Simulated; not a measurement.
Planning a run of the program on ZnSiAs2 (I-42d). The input:

```yaml
crystal:
  lattice:
    - [-2.8034814401, 2.8034814401, 5.4693400406]
    - [2.8034814401, -2.8034814401, 5.4693400406]
    - [2.8034814401, 2.8034814401, -5.4693400406]
  atoms:
    - { symbol: Zn, position: [0.0, 0.0, 0.0] }
    - { symbol: Zn, position: [0.75, 0.25, 0.5] }
    - { symbol: Si, position: [0.5, 0.5, 0.0] }
    - { symbol: Si, position: [0.25, 0.75, 0.5] }
    - { symbol: As, position: [0.875, 0.86220828, 0.48720828] }
    - { symbol: As, position: [0.13779172, 0.625, 0.01279172] }
    - { symbol: As, position: [0.61220828, 0.125, 0.98720828] }
    - { symbol: As, position: [0.375, 0.38779172, 0.51279172] }
kpoints:
  mp_grid: { grid: [6, 6, 6] }
  band_path:
    path:
      - [0.0, 0.0, 0.0]
      - [0.0, 0.0, 0.5]
      - [0.25, 0.25, 0.25]
      - [0.0, 0.5, 0.0]
      - [0.5, 0.5, -0.5]
      - [0.3156849, 0.6843151, -0.3156849]
      - [-0.3156849, 0.3156849, 0.3156849]
      - [-0.1313698, 0.1313698, 0.5]
    npoints: 1
hamiltonian:
  xc: hse06
  pseudopotentials: { kind: paw, paw: { folder: soft_1 } }
scf:
  occupations: { method: fixed }
  n_extra_bands: 6
output:
  eigenvalues: true
```

```sh
dft run input.yaml --threads 3 --pin off --max-ram 92160MiB --backend cuda --events-out ev --progress --plain --runs-dir out --devices 1 --max-vram 13GiB
```

Estimate wall time and host memory on 1 × NVIDIA H100 80GB HBM3 (shared by 6 runs) with 3 threads of AMD EPYC 7R13 (Zen 3), shared host.

It took 2.1 min; on shared hardware allow 63 s to 4.2 min. Peak host memory was 2.8 GiB. The sizes that set the cost: 3387 plane waves a state, 30 irreducible k points and 18 SCF cycles.

Exact exchange couples every pair of k points and filled bands, so it costs far more than a semilocal run.

[Paths, hosts, dates, memory and timing lines, banners, echoed tables and standing remarks are left out of the program output.]

[Logs are printed without paths, hosts, clocks, repeated set-up lines and the standing remarks that a program may print on its own settings, such as how far it seeks lower states.]

[Runs of the session that timed out or met a known fault of the program may be left out.]

[Cells called generated may have been cut or substituted from an entry of the Crystallography Open Database or the Materials Project.]

[Hosts, paths, dates, database ids (printed as entryN), source tags and the programs' standing remarks are cut or masked in the printed files.]
